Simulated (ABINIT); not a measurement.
# How the form of the self-energy moves the gap of MoSe2 (P6_3/mmc)

Wanted: the gap of MoSe2 (P6_3/mmc) under several approximations, with cost.

Program: ABINIT 10.8.3. Level of theory: PBE and many-body steps on it, plane waves. Results are calculated unless marked as measured.

The database entry behind the starting cell has ideal inner coordinates that were not refined, so it need not match the best structure at ambient conditions.

## Step 1: Set-up

Symmetry: P6_3/mmc, No. 194, hexagonal system. Conventional cell: a = 3.288 Å, b = 3.288 Å, c = 12.900 Å, α = 90.00°, β = 90.00°, γ = 120.00°. Nearest to Mo lie 6 Se at 2.49 Å. Se has 3 Mo at 2.49 Å nearest. Farther neighbours and most contacts between anions are not listed.

Coordinates:

```cif
data_structure
_symmetry_space_group_name_H-M 'P6_3/mmc'
_symmetry_Int_Tables_number 194
_cell_length_a 3.2880
_cell_length_b 3.2880
_cell_length_c 12.9000
_cell_angle_alpha 90.000
_cell_angle_beta 90.000
_cell_angle_gamma 120.000
_cell_volume 120.78
loop_
_atom_site_label
_atom_site_type_symbol
_atom_site_symmetry_multiplicity
_atom_site_Wyckoff_symbol
_atom_site_fract_x
_atom_site_fract_y
_atom_site_fract_z
_atom_site_occupancy
Mo1 Mo 2 c 0.33333 0.66667 0.25000 1
Se1 Se 4 f 0.33333 0.66667 0.62500 1
```

The cell and positions come from the Crystallography Open Database and are kept as given unless a step says otherwise.

## Step 2: Empty states on the mesh, 3×3×1 mesh, 233 bands

This step: ABINIT 10.8.3; DFT, PBE, plane waves, norm-conserving pseudopotentials.

The sums over transitions need many empty states on a uniform mesh; this step solves for them.

Contents of run.abi:

```
acell 3*1.0 Angstrom
rprim 
  3.287999999975 0.000000000006 0.000000000000
  -1.643999999993 2.847491527619 0.000000000000
  0.000000000000 0.000000000000 12.900000000000
ntypat 2
znucl 42 34
natom 6
typat 1 1 2 2 2 2
xred 
  0.333333333333 0.666666666667 0.250000000000
  0.666666666667 0.333333333333 0.750000000000
  0.333333333333 0.666666666667 0.625000000000
  0.666666666667 0.333333333333 0.125000000000
  0.333333333333 0.666666666667 0.875000000000
  0.666666666667 0.333333333333 0.375000000000
pp_dirpath "pseudos"
pseudos "Mo.upf, Se.upf"
ecut 39
ngkpt 3 3 1
nshiftk 1
shiftk 0 0 0
kptopt 1
chksymbreak 0
iscf -2
irdden 1
istwfk *1
nband 233
nbdbuf 20
tolwfr 1e-09
nstep 60
prtvol 0
indata_prefix "in"
outdata_prefix "out"
tmpdata_prefix "tmp"
```

The run is started by

```bash
OMP_NUM_THREADS=1 mpirun -n 8 abinit run.abi > log
```

Numbers of over 12 decimals in the logs are rounded to 6 here.

The log of the run:

```text
.Version 10.8.3 of ABINIT. v10.8.2 released Aug 2026.

 Symmetries : space group P6_3/m m c (#194); Bravais hP (primitive hexag.)
[... echo of the input left out ...]
== DATASET  1 ==================================================================
-   mpi_nproc: 8, omp_nthreads: 1 (-1 if OMP is not activated)
-    --> not optimal distribution: autoparal keyword recommended in input file <--

--- !DatasetInfo
iteration_state: {dtset: 1, }
dimensions: {natom: 6, nkpt: 3, mband: 233, nsppol: 1, nspinor: 1, nspden: 1, mpw: 9531, }
cutoff_energies: {ecut:  39.0, pawecutdg:  -1.0, }
[...]
2.60219    2.60219    2.61268    2.61268    2.61451    2.61451    2.62061    2.62154
   2.62830    2.65382    2.68384    2.68387    2.69627    2.69641    2.70731    2.71117
   2.71725
 prteigrs : prtvol=0 or 1, do not print more k-points.

== END DATASET(S) ==============================================================
================================================================================

 -outvars: echo values of variables after computation  --------
            nband         233
             nkpt           3
          spgroup         194
 [... the other variables as echoed above ...]

 Calculation completed.
```

It took 1.7 min on 8 MPI ranks of Arm Neoverse V2, shared host; peak memory 0.71 GiB; 14 min of CPU time.

Numbers from this step:

* gap: 0.8833 eV
* k of the valence top: 0, 0, 0
* k of the conduction bottom: 0.3333, 0.3333, 0
* least direct gap: 1.376 eV
* k points computed: 3
* lowest point of the top converged band, above the valence top: 61.1810 eV

On this mesh the gap is 0.883 eV.

The density comes from a self-consistent run that is not shown.

## Step 3: Screening, 3×3×1 mesh, 213 bands, screening to 152.4 eV

The RPA dielectric matrix is built and inverted for each q.

This step: RPA screening on PBE, plane waves, norm-conserving pseudopotentials.

run.abi: that of step 2 with these lines changed.

```diff
@@ -24,10 +24,11 @@
 chksymbreak 0
-iscf -2
-irdden 1
 istwfk *1
-nband 233
-nbdbuf 20
-tolwfr 1e-09
-nstep 60
-prtvol 0
+occopt 1
+irdwfk 1
+optdriver 3
+nband 213
+ecuteps 5.6
+inclvkb 2
+awtr 1
+symchi 1
 indata_prefix "in"
```

The log of the run:

```text
.Version 10.8.3 of ABINIT. v10.8.2 released Aug 2026.

 Symmetries : space group P6_3/m m c (#194); Bravais hP (primitive hexag.)
[... echo of the input left out ...]
== DATASET  1 ==================================================================
-   mpi_nproc: 8, omp_nthreads: 1 (-1 if OMP is not activated)

--- !DatasetInfo
iteration_state: {dtset: 1, }
dimensions: {natom: 6, nkpt: 3, mband: 213, nsppol: 1, nspinor: 1, nspden: 1, mpw: 9531, }
cutoff_energies: {ecut:  39.0, pawecutdg:  -1.0, }
electrons: {nelect:   9.20000000E+01, charge:   0.00000000E+00, occopt:   1.00000000E+00, tsmear:   1.00000000E-02, }

 SCREENING: Calculation of the susceptibility and dielectric matrices

 Based on a program developped by R.W. Godby, V. Olevano, G. Onida, and L. Reining.
 Incorporated in ABINIT by V. Olevano, G.-M. Rignanese, and M. Torrent.
.Using double precision arithmetic ; gwpc =  8

[... cell and pseudopotentials left out ...]
--------------------------------------------------------------------------------

 ==== K-mesh for the wavefunctions ====
 Number of points in the irreducible wedge :     3
[... list of points left out ...]
 Together with 24 symmetry operations and time-reversal symmetry
 yields     9 points in the full Brillouin Zone.

 ==== Q-mesh for the screening function ====
 Number of points in the irreducible wedge :     3
[... list of points left out ...]
 Together with 24 symmetry operations and time-reversal symmetry
 yields     9 points in the full Brillouin Zone.

 setmesh: FFT mesh size selected  =    24x   24x   96
          total number of points  =        55296

 vcoul_init : cutoff-mode = AUXILIARY_FUNCTION
 q-points for optical limit:   1
     1)      0.000010    0.000020    0.000030

- screening: taking advantage of time-reversal symmetry
- Maximum band index for partially occupied states nbvw = 46
- Remaining bands to be divided among processors   nbcw = 167
- Number of bands treated by each node ~20

 Number of electrons calculated from density =   92.0000; Expected =   92.0000
 average of density, n =  0.112877
 r_s =    1.2836
 omega_plasma =   32.4085 [eV]

 calculating chi0 at frequencies [eV] :
  1    0.000000E+00    0.000000E+00
  2    0.000000E+00    3.240852E+01

--------------------------------------------------------------------------------
  q-point number  1        q = ( 0.000000, 0.000000, 0.000000) [r.l.u.]
--------------------------------------------------------------------------------
[... chi0 elements left out ...]
 For q-point:  0.000010 0.000020 0.000030
  dielectric constant =  18.5767
  dielectric constant without local fields =  21.0246

  Average fulfillment of the sum rule on Im[epsilon] for q-point    1 :     62.59  [%]
[... wings left out ...]
  q-point number  2        q = ( 0.333333, 0.000000, 0.000000) [r.l.u.]
--------------------------------------------------------------------------------
[... chi0 elements left out ...]
  Average fulfillment of the sum rule on Im[epsilon] for q-point    2 :     59.60  [%]

 [... 1 further q-points ...]
```

It took 42 s on 8 MPI ranks; peak memory 2.7 GiB; 5.6 min of CPU time.

This step gave:

```yaml
eps_infinity_with_local_fields_on_this_mesh_along_the_program_s_q_direction: 18.58
the_same_without_local_fields: 21.02
plasma_frequency: 32.41 eV
plane_waves_in_the_screening_matrix: 523
```

Local fields lower ε∞ by 12 %. On a Γ-centred mesh this coarse the value itself is usually too large, while a short band sum pulls it down.

## Step 4: G0W0, Godby-Needs plasmon pole

The self-energy is evaluated for the states that the input lists, and the levels follow from it, in one-shot runs by the linearised quasiparticle equation.

This step: G0W0 on PBE, plane waves, norm-conserving pseudopotentials.

run.abi: that of step 3 with these lines changed.

```diff
@@ -27,8 +27,17 @@
 irdwfk 1
-optdriver 3
+optdriver 4
 nband 213
+gwcalctyp 0
+ecutsigx 39
+symsigma 1
+nkptgw 2
+kptgw 
+  0.0000000000 0.0000000000 0.0000000000
+  0.3333333333 0.3333333333 0.0000000000
+bdgw 
+  45 48
+  45 48
 ecuteps 5.6
-inclvkb 2
-awtr 1
-symchi 1
+irdscr 1
+ppmodel 1
 indata_prefix "in"
```

The log of the run:

```text
.Version 10.8.3 of ABINIT. v10.8.2 released Aug 2026.

 Symmetries : space group P6_3/m m c (#194); Bravais hP (primitive hexag.)
[... echo of the input left out ...]
== DATASET  1 ==================================================================
-   mpi_nproc: 8, omp_nthreads: 1 (-1 if OMP is not activated)

--- !DatasetInfo
iteration_state: {dtset: 1, }
dimensions: {natom: 6, nkpt: 3, mband: 213, nsppol: 1, nspinor: 1, nspden: 1, mpw: 9531, }
cutoff_energies: {ecut:  39.0, pawecutdg:  -1.0, }
electrons: {nelect:   9.20000000E+01, charge:   0.00000000E+00, occopt:   1.00000000E+00, tsmear:   1.00000000E-02, }

 SIGMA: Calculation of the GW corrections

 Based on a program developped by R.W. Godby, V. Olevano, G. Onida, and L. Reining.
 Incorporated in ABINIT by V. Olevano, G.-M. Rignanese, and M. Torrent.
.Using double precision arithmetic ; gwpc =  8

[... cell and pseudopotentials left out ...]
--------------------------------------------------------------------------------

 ==== K-mesh for the wavefunctions ====
 Number of points in the irreducible wedge :     3
[... list of points left out ...]
 Together with 24 symmetry operations and time-reversal symmetry
 yields     9 points in the full Brillouin Zone.

 ==== Q-mesh for screening function ====
 Number of points in the irreducible wedge :     3
[... list of points left out ...]
 Together with 24 symmetry operations and time-reversal symmetry
 yields     9 points in the full Brillouin Zone.

 vcoul_init : cutoff-mode = AUXILIARY_FUNCTION
 q-points for optical limit:   1
     1)      0.000010    0.000020    0.000030
 setmesh: FFT mesh size selected  =    32x   32x  144
          total number of points  =       147456

 Number of electrons calculated from density =   92.0000; Expected =   92.0000
 average of density, n =  0.112877
 r_s =    1.2836
 omega_plasma =   32.4085 [eV]

 === KS Band Gaps ===
  >>>> For spin  1
   Minimum direct gap =   1.3759 [eV], located at k-point      :   0.3333  0.3333  0.0000
   Fundamental gap    =   0.8834 [eV], Top of valence bands at :   0.0000  0.0000  0.0000
                                       Bottom of conduction at :   0.3333  0.3333  0.0000
 SIGMA fundamental parameters:
 PLASMON POLE MODEL  1
 number of plane-waves for SigmaX                 9531
 number of plane-waves for SigmaC and W            523
 number of plane-waves for wavefunctions          9531
 number of bands                                   213
 number of independent spin polarizations            1
 number of spinorial components                      1
 number of k-points in IBZ                           3
 number of q-points in IBZ                           3
 number of symmetry operations                      24
 number of k-points in BZ                            9
 number of q-points in BZ                            9
 number of frequencies for dSigma/dE                 9
 frequency step for dSigma/dE [eV]                0.25
 number of omega for Sigma on real axis              0
 max omega for Sigma on real axis  [eV]           0.00
 zcut for avoiding poles [eV]                     0.10

 EPSILON^-1 parameters (SCR file):
 dimension of the eps^-1 matrix on file            523
 dimension of the eps^-1 matrix used               523
 number of plane-waves for wavefunctions          9531
 number of bands                                   213
 number of q-points in IBZ                           3
 number of frequencies                               2
 number of real frequencies                          1
 number of imag frequencies                          1

 matrix elements of self-energy operator (all in [eV])

 Perturbative Calculation

--- !SelfEnergy_ee
iteration_state: {dtset: 1, }
kpoint     : [   0.000,    0.000,    0.000, ]
spin       : 1
KS_gap     :    2.404
QP_gap     :    2.526
Delta_QP_KS:    0.122
data: !SigmaeeData |
     Band     E0 <VxcDFT>   SigX SigC(E0)      Z dSigC/dE  Sig(E)    E-E0       E
       45   7.224 -14.273 -17.960   2.371   0.797  -0.254 -15.322  -1.049   6.175
       46   8.099 -16.731 -17.948   1.093   0.782  -0.280 -16.828  -0.097   8.002
       47  10.503 -15.998 -12.335  -3.631   0.791  -0.264 -15.973   0.025  10.528
       48  10.503 -15.998 -12.335  -3.631   0.791  -0.264 -15.973   0.025  10.528

--- !SelfEnergy_ee
iteration_state: {dtset: 1, }
kpoint     : [   0.333,    0.333,    0.000, ]
spin       : 1
KS_gap     :    1.376
QP_gap     :    2.042
Delta_QP_KS:    0.666
data: !SigmaeeData |
     Band     E0 <VxcDFT>   SigX SigC(E0)      Z dSigC/dE  Sig(E)    E-E0       E
       45   7.434 -16.193 -17.607   1.388   0.780  -0.282 -16.214  -0.020   7.413
       46   7.606 -16.671 -18.081   1.393   0.779  -0.283 -16.684  -0.013   7.594
       47   8.982 -17.492 -12.803  -3.847   0.775  -0.290 -16.839   0.653   9.636
       48   8.982 -17.492 -12.803  -3.847   0.775  -0.290 -16.839   0.653   9.636

== END DATASET(S) ==============================================================
================================================================================

 -outvars: echo values of variables after computation  --------
           etotal      0.0000000000E+00
            nband         213
             nkpt           3
          spgroup         194
 [... the other variables as echoed above ...]

 Calculation completed.
```

It took 13 s on 8 MPI ranks; peak memory 2 GiB.

This step gave:

```
G0W0 gap on the points computed              : 1.634 eV
starting gap on the mesh                     : 0.8833 eV
k of the valence top                         : 0, 0, 0
k of the conduction bottom                   : 0.3333, 0.3333, 0
Z at the valence top                         : 0.782
Z at the conduction bottom                   : 0.775
least direct G0W0 gap on the computed points : 2.042 eV
```

The gap on the mesh goes from 0.88 eV to 1.63 eV, a correction of +0.75 eV.

## Step 5: G0W0, Hybertsen-Louie plasmon pole

run.abi: that of step 4 with these lines changed.

```diff
@@ -41,3 +41,3 @@
 irdscr 1
-ppmodel 1
+ppmodel 2
 indata_prefix "in"
```

The log of the run:

```text
.Version 10.8.3 of ABINIT. v10.8.2 released Aug 2026.

 Symmetries : space group P6_3/m m c (#194); Bravais hP (primitive hexag.)
[... echo of the input left out ...]
== DATASET  1 ==================================================================
-   mpi_nproc: 8, omp_nthreads: 1 (-1 if OMP is not activated)

--- !DatasetInfo
iteration_state: {dtset: 1, }
dimensions: {natom: 6, nkpt: 3, mband: 213, nsppol: 1, nspinor: 1, nspden: 1, mpw: 9531, }
cutoff_energies: {ecut:  39.0, pawecutdg:  -1.0, }
electrons: {nelect:   9.20000000E+01, charge:   0.00000000E+00, occopt:   1.00000000E+00, tsmear:   1.00000000E-02, }

 SIGMA: Calculation of the GW corrections

 Based on a program developped by R.W. Godby, V. Olevano, G. Onida, and L. Reining.
 Incorporated in ABINIT by V. Olevano, G.-M. Rignanese, and M. Torrent.
.Using double precision arithmetic ; gwpc =  8

[... cell and pseudopotentials left out ...]
--------------------------------------------------------------------------------

 ==== K-mesh for the wavefunctions ====
 Number of points in the irreducible wedge :     3
[... list of points left out ...]
 Together with 24 symmetry operations and time-reversal symmetry
 yields     9 points in the full Brillouin Zone.

 ==== Q-mesh for screening function ====
 Number of points in the irreducible wedge :     3
[... list of points left out ...]
 Together with 24 symmetry operations and time-reversal symmetry
 yields     9 points in the full Brillouin Zone.

 vcoul_init : cutoff-mode = AUXILIARY_FUNCTION
 q-points for optical limit:   1
     1)      0.000010    0.000020    0.000030
 setmesh: FFT mesh size selected  =    32x   32x  144
          total number of points  =       147456

 Number of electrons calculated from density =   92.0000; Expected =   92.0000
[...]
number of omega for Sigma on real axis              0
 max omega for Sigma on real axis  [eV]           0.00
 zcut for avoiding poles [eV]                     0.10

 EPSILON^-1 parameters (SCR file):
 dimension of the eps^-1 matrix on file            523
 dimension of the eps^-1 matrix used               523
 number of plane-waves for wavefunctions          9531
 number of bands                                   213
 number of q-points in IBZ                           3
 number of frequencies                               2
 number of real frequencies                          1
 number of imag frequencies                          1

 matrix elements of self-energy operator (all in [eV])

 Perturbative Calculation

--- !SelfEnergy_ee
iteration_state: {dtset: 1, }
kpoint     : [   0.000,    0.000,    0.000, ]
spin       : 1
KS_gap     :    2.404
QP_gap     :    2.591
Delta_QP_KS:    0.187
data: !SigmaeeData |
     Band     E0 <VxcDFT>   SigX SigC(E0)      Z dSigC/dE  Sig(E)    E-E0       E
       45   7.224 -14.273 -17.960   2.104   0.854  -0.170 -15.625  -1.352   5.872
       46   8.099 -16.731 -17.948   0.901   0.846  -0.182 -16.998  -0.267   7.832
       47  10.503 -15.998 -12.335  -3.756   0.852  -0.174 -16.078  -0.080  10.423
[...]
--- !SelfEnergy_ee
iteration_state: {dtset: 1, }
kpoint     : [   0.333,    0.333,    0.000, ]
spin       : 1
KS_gap     :    1.376
QP_gap     :    2.157
Delta_QP_KS:    0.782
data: !SigmaeeData |
     Band     E0 <VxcDFT>   SigX SigC(E0)      Z dSigC/dE  Sig(E)    E-E0       E
[...]
47   8.982 -17.492 -12.803  -3.978   0.842  -0.187 -16.894   0.599   9.581
       48   8.982 -17.492 -12.803  -3.978   0.842  -0.187 -16.894   0.599   9.581

== END DATASET(S) ==============================================================
================================================================================

 -outvars: echo values of variables after computation  --------
           etotal      0.0000000000E+00
            nband         213
             nkpt           3
          spgroup         194
 [... the other variables as echoed above ...]

 Calculation completed.
```

It took 13 s on 8 MPI ranks; peak memory 1.9 GiB.

This step gave:

```
G0W0 gap on the points computed              : 1.749 eV
starting gap on the mesh                     : 0.8833 eV
k of the valence top                         : 0, 0, 0
k of the conduction bottom                   : 0.3333, 0.3333, 0
Z at the valence top                         : 0.846
Z at the conduction bottom                   : 0.842
least direct G0W0 gap on the computed points : 2.157 eV
```

Against G0W0 in ABINIT (3×3×1 mesh, 213 bands, screening to 152.4 eV, Godby-Needs plasmon pole), the gap moves by +0.115 eV.

## Step 6: G0W0, von der Linden-Horsch plasmon pole

run.abi: that of step 5 with these lines changed.

```diff
@@ -41,3 +41,3 @@
 irdscr 1
-ppmodel 2
+ppmodel 3
 indata_prefix "in"
```

The log of the run:

```text
.Version 10.8.3 of ABINIT. v10.8.2 released Aug 2026.

 Symmetries : space group P6_3/m m c (#194); Bravais hP (primitive hexag.)
[... echo of the input left out ...]
== DATASET  1 ==================================================================
-   mpi_nproc: 8, omp_nthreads: 1 (-1 if OMP is not activated)

--- !DatasetInfo
iteration_state: {dtset: 1, }
dimensions: {natom: 6, nkpt: 3, mband: 213, nsppol: 1, nspinor: 1, nspden: 1, mpw: 9531, }
cutoff_energies: {ecut:  39.0, pawecutdg:  -1.0, }
[...]
Band     E0 <VxcDFT>   SigX SigC(E0)      Z dSigC/dE  Sig(E)    E-E0       E
[...]
47   8.982 -17.492 -12.803  -4.055   0.834  -0.199 -16.963   0.529   9.511
       48   8.982 -17.492 -12.803  -4.055   0.834  -0.199 -16.963   0.529   9.511

== END DATASET(S) ==============================================================
================================================================================

 -outvars: echo values of variables after computation  --------
           etotal      0.0000000000E+00
            nband         213
             nkpt           3
          spgroup         194
 [... the other variables as echoed above ...]

 Calculation completed.
```

Elapsed: 9.3 s, on 8 MPI ranks; peak memory 1.8 GiB; 73 s of CPU time.

Numbers from this step:

```yaml
g0w0_gap_on_the_points_computed: 1.747 eV
starting_gap_on_the_mesh: 0.8833 eV
k_of_the_valence_top: 0, 0, 0
k_of_the_conduction_bottom: 0.3333, 0.3333, 0
least_direct_g0w0_gap_on_the_computed_points: 2.160 eV
```

Against G0W0 in ABINIT (3×3×1 mesh, 213 bands, screening to 152.4 eV, Godby-Needs plasmon pole), the gap moves by +0.113 eV.

[end of part 1 of 2]

[Paths, hosts, dates, memory and timing lines, banners, echoed tables and standing remarks are left out of the program output.]

[Logs are printed without paths, hosts, clocks, repeated set-up lines and the standing remarks that a program may print on its own settings, such as how far it seeks lower states.]

[Runs of the session that timed out or met a known fault of the program may be left out.]

[Hosts, paths, dates, database ids (printed as entryN), source tags and the programs' standing remarks are cut or masked in the printed files.]

[G0W0 gaps are taken among the corrected bands and points alone; a level outside them can change the order at an edge.]

[Where the unnamed code stands beside ABINIT at settings called matched, ABINIT's density can come from a denser mesh and the files from another edition; pairs whose starting gaps differed by over 0.03 eV were left out, so agreement reads better than it is.]
